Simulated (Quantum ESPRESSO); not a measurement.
# CrB2: energy against a fixed spin moment

Aim: the energy of CrB2 as a function of the total spin moment of its primitive cell.

Method: PBE; plane waves with GBRV 1.5 PBE potentials, no spin-orbit coupling, in Quantum ESPRESSO 7.5.

Most raw output is cut from this account.

## Step 1: Starting point

The structure is hexagonal, space group P6/mmm (No. 191). The conventional cell has a = 2.970 Å, b = 2.970 Å, c = 3.070 Å, α = 90.00°, β = 90.00°, γ = 120.00°. Cr has 12 B at 2.30 Å nearest. Nearest to B lie 3 B at 1.71 Å and 6 Cr at 2.30 Å. Farther neighbours are not listed.

The cell comes from the Crystallography Open Database.

## Step 2: The free run

ASE passes magmoms on as starting_magnetization. pw.x reads values of 1 or more as Bohr magnetons; where all are smaller, it reads them as fractions of the valence charge.

Input file pw.py:

```python
from ase import Atoms
from ase.calculators.espresso import Espresso, EspressoProfile

atoms = Atoms(['Cr', 'B', 'B'],
    cell=[[2.97, 0.0, 0.0],
         [-1.485, 2.57209545, 0.0],
         [0.0, 0.0, 3.07]],
    scaled_positions=[[0.0, 0.0, 0.0],
         [0.33333333, 0.66666667, 0.5],
         [0.66666667, 0.33333333, 0.5]],
    pbc=True,
    magmoms=[2.5, 0.0, 0.0])
input_data = {
    'control': {'calculation': 'scf', 'prefix': 'pwscf', 'outdir': './tmp', 'disk_io': 'nowf', 'tprnfor': True, 'tstress': True},
    'system': {'ecutwfc': 40.0, 'ecutrho': 280.0, 'nbnd': 18, 'occupations': 'smearing', 'smearing': 'fd', 'degauss': 0.00734986, 'nspin': 2},
    'electrons': {'conv_thr': 6e-09, 'electron_maxstep': 150, 'mixing_beta': 0.3},
}
atoms.calc = Espresso(
    profile=EspressoProfile(command='mpirun -n 2 pw.x -nk 2', pseudo_dir='pseudo'),
    pseudopotentials={'Cr': 'cr_pbe_v1.5.uspp.F.UPF', 'B': 'b_pbe_v1.4.uspp.F.UPF'},
    input_data=input_data,
    kpts=(10, 10, 10),
    koffset=(0, 0, 0))
energy = atoms.get_potential_energy(force_consistent=True)
print(f'free energy: {energy:.6f} eV')
print('site moments (muB):', atoms.get_magnetic_moments().round(3))
```

Input file espresso.pwi:

```
&CONTROL
   calculation      = 'scf'
   tstress          = .true.
   tprnfor          = .true.
   outdir           = './tmp'
   prefix           = 'pwscf'
   disk_io          = 'nowf'
   pseudo_dir       = 'pseudo'
/
&SYSTEM
   nbnd             = 18
   ecutwfc          = 40.0
   ecutrho          = 280.0
   occupations      = 'smearing'
   degauss          = 0.00734986
   smearing         = 'fd'
   nspin            = 2
   starting_magnetization(1) = 2.5
   starting_magnetization(2) = 0.0
   ntyp             = 2
   nat              = 3
   ibrav            = 0
/
&ELECTRONS
   electron_maxstep = 150
   conv_thr         = 6e-09
   mixing_beta      = 0.3
/
&IONS
/
&CELL
/
&FCP
/
&RISM
/
ATOMIC_SPECIES
Cr  51.9961 cr_pbe_v1.5.uspp.F.UPF
B  10.81 b_pbe_v1.4.uspp.F.UPF

K_POINTS automatic
10 10 10  0 0 0

CELL_PARAMETERS angstrom
2.97000000000000 0.00000000000000 0.00000000000000
-1.48500000000000 2.57209545000000 0.00000000000000
0.00000000000000 0.00000000000000 3.07000000000000

ATOMIC_POSITIONS angstrom
Cr  0.0000000000 0.0000000000 0.0000000000  
B  -0.0000000149 1.7147303086 1.5350000000  
B  1.4850000149 0.8573651414 1.5350000000
```

Started as:

```bash
OMP_NUM_THREADS=1 python3 pw.py > pw.log
```

Wall time 12 s (2 MPI ranks of Intel Xeon 6975P-C (Granite Rapids), shared host); peak memory 0.27 GiB.

Spin moment in the atom's sphere by atom:

| atom | spin moment in the atom's sphere (μB) |
| --- | --- |
| Cr1 | 1.22 |
| B2 | -0.01 |
| B3 | -0.01 |

Read from the output:

| Item | Value |
| --- | --- |
| smearing term TS | 0.06763 eV |
| pressure | -4.040 GPa |
| magnetization | 1.286 μB |
| absolute magnetization | 1.388 μB |
| final state | ferromagnetic |

## Step 3: Moment fixed at 0 μB

The two spin channels are filled to separate Fermi energies, so that the total moment meets the target. Half of the up one less the down one is the slope dE/dM.

pw.py: that of step 2 with these lines changed.

```diff
@@ -11,6 +11,6 @@
     pbc=True,
-    magmoms=[2.5, 0.0, 0.0])
+    magmoms=[0.125, 0.0, 0.0])
 input_data = {
     'control': {'calculation': 'scf', 'prefix': 'pwscf', 'outdir': './tmp', 'disk_io': 'nowf', 'tprnfor': True, 'tstress': True},
-    'system': {'ecutwfc': 40.0, 'ecutrho': 280.0, 'nbnd': 18, 'occupations': 'smearing', 'smearing': 'fd', 'degauss': 0.00734986, 'nspin': 2},
+    'system': {'ecutwfc': 40.0, 'ecutrho': 280.0, 'nbnd': 18, 'occupations': 'smearing', 'smearing': 'fd', 'degauss': 0.00734986, 'nspin': 2, 'tot_magnetization': 0.0},
     'electrons': {'conv_thr': 6e-09, 'electron_maxstep': 150, 'mixing_beta': 0.3},
```

espresso.pwi: that of step 2 with these lines changed.

```diff
@@ -11,2 +11,3 @@
    nbnd             = 18
+   tot_magnetization = 0.0
    ecutwfc          = 40.0
@@ -17,3 +18,3 @@
    nspin            = 2
-   starting_magnetization(1) = 2.5
+   starting_magnetization(1) = 0.125
    starting_magnetization(2) = 0.0
```

Started as:

```bash
OMP_NUM_THREADS=1 python3 pw.py > pw.log
```

Wall time 13 s (2 MPI ranks); peak memory 0.27 GiB; 24 s of CPU time.

Read from the output:

```
magnetization                                 : 0 μB
absolute magnetization                        : 0 μB
half the difference of the two Fermi energies : 0.4 meV
largest moment                                : 0 μB
```

## Step 4: Moment fixed at 0.189 μB

pw.py: that of step 3 with these lines changed.

```diff
@@ -11,6 +11,6 @@
     pbc=True,
-    magmoms=[0.125, 0.0, 0.0])
+    magmoms=[0.189, 0.0, 0.0])
 input_data = {
     'control': {'calculation': 'scf', 'prefix': 'pwscf', 'outdir': './tmp', 'disk_io': 'nowf', 'tprnfor': True, 'tstress': True},
-    'system': {'ecutwfc': 40.0, 'ecutrho': 280.0, 'nbnd': 18, 'occupations': 'smearing', 'smearing': 'fd', 'degauss': 0.00734986, 'nspin': 2, 'tot_magnetization': 0.0},
+    'system': {'ecutwfc': 40.0, 'ecutrho': 280.0, 'nbnd': 18, 'occupations': 'smearing', 'smearing': 'fd', 'degauss': 0.00734986, 'nspin': 2, 'tot_magnetization': 0.189},
     'electrons': {'conv_thr': 6e-09, 'electron_maxstep': 150, 'mixing_beta': 0.3},
```

Started as:

```bash
OMP_NUM_THREADS=1 python3 pw.py > pw.log
```

The job ended after 14 s (2 MPI ranks; peak memory 0.27 GiB; 27 s of CPU time).

Spin moment in the atom's sphere by atom:

| atom | spin moment in the atom's sphere (μB) |
| --- | --- |
| Cr1 | 0.178 |
| B2 | -0.001 |
| B3 | -0.001 |

This step gave:

```
magnetization                                 : 0.189 μB
absolute magnetization                        : 0.206 μB
half the difference of the two Fermi energies : -64 meV
```

## Step 5: Moment fixed at 0.377 μB

pw.py: that of step 4 with these lines changed.

```diff
@@ -11,6 +11,6 @@
     pbc=True,
-    magmoms=[0.189, 0.0, 0.0])
+    magmoms=[0.377, 0.0, 0.0])
 input_data = {
     'control': {'calculation': 'scf', 'prefix': 'pwscf', 'outdir': './tmp', 'disk_io': 'nowf', 'tprnfor': True, 'tstress': True},
-    'system': {'ecutwfc': 40.0, 'ecutrho': 280.0, 'nbnd': 18, 'occupations': 'smearing', 'smearing': 'fd', 'degauss': 0.00734986, 'nspin': 2, 'tot_magnetization': 0.189},
+    'system': {'ecutwfc': 40.0, 'ecutrho': 280.0, 'nbnd': 18, 'occupations': 'smearing', 'smearing': 'fd', 'degauss': 0.00734986, 'nspin': 2, 'tot_magnetization': 0.377},
     'electrons': {'conv_thr': 6e-09, 'electron_maxstep': 150, 'mixing_beta': 0.3},
```

Started as:

```bash
OMP_NUM_THREADS=1 python3 pw.py > pw.log
```

Wall time 14 s (2 MPI ranks); peak memory 0.27 GiB.

Numbers from this step:

```yaml
magnetization: 0.377 μB
absolute_magnetization: 0.397 μB
half_the_difference_of_the_two_fermi_energies: -88.7 meV
largest_moment: 0.3549 μB
```

## Step 6: The curve

The runs not shown differ in the target, the start and the number of states alone. The point at 1.29 μB is the free run, entered with slope zero.

Table of energy over the lowest by total spin moment:

| total spin moment (μB a cell) | energy over the lowest (meV a cell) |
| --- | --- |
| 0.000 | 70.6 |
| 0.189 | 64.0 |
| 0.377 | 49.0 |
| 0.566 | 32.6 |
| 0.754 | 19.1 |
| 0.943 | 8.98 |
| 1.132 | 2.12 |
| 1.286 | 0 |
| 1.320 | 0.109 |
| 1.509 | 4.92 |
| 1.697 | 17.5 |
| 1.886 | 44.1 |

dE/dM against total spin moment:

| total spin moment (μB a cell) | dE/dM (meV/μB) |
| --- | --- |
| 0.000 | 0.430 |
| 0.189 | -64.0 |
| 0.377 | -88.7 |
| 0.566 | -81.5 |
| 0.754 | -61.9 |
| 0.943 | -45.4 |
| 1.132 | -25.8 |
| 1.286 | 0 |
| 1.320 | 6.57 |
| 1.509 | 44.6 |
| 1.697 | 94.3 |
| 1.886 | 200 |

Largest site moment against total spin moment:

| total spin moment (μB a cell) | largest site moment (μB) |
| --- | --- |
| 0.000 | 6.1e-5 |
| 0.189 | 0.178 |
| 0.377 | 0.355 |
| 0.566 | 0.533 |
| 0.754 | 0.713 |
| 0.943 | 0.895 |
| 1.132 | 1.08 |
| 1.286 | 1.22 |
| 1.320 | 1.26 |
| 1.509 | 1.43 |
| 1.697 | 1.60 |
| 1.886 | 1.77 |

## Step 7: Results

| Quantity | Value |
| --- | --- |
| moment of the free run | 1.29 μB a cell |
| energy at zero total moment | 70.6 meV a cell over the lowest |
| ΔE/ΔM² from the lowest point to 1.51 and to 1.13 μB | 99 and 89 meV/μB² |

In words: At zero total moment the site moments vanish, so the 71 meV a cell is the energy of forming them. The points show one minimum alone. The cell holds one seeded atom, so opposed orders, which may lie lower, cannot form in it. Energies are free energies at an electronic temperature of 1160 K, which lowers moments and differences where the moments are itinerant.

[Logs and program files are shortened in this print: banners, set-up blocks, solver, clock and traceback lines can be left out without a mark of their own.]

[Logs are printed without paths, hosts, clocks, repeated set-up lines and the standing remarks that a program may print on its own settings, such as how far it seeks lower states.]

[Hosts, paths, dates, database ids (printed as entryN), source tags and the programs' standing remarks are cut or masked in the printed files.]

[Where a cell is said to come from a database of computed structures, the database is the Materials Project.]
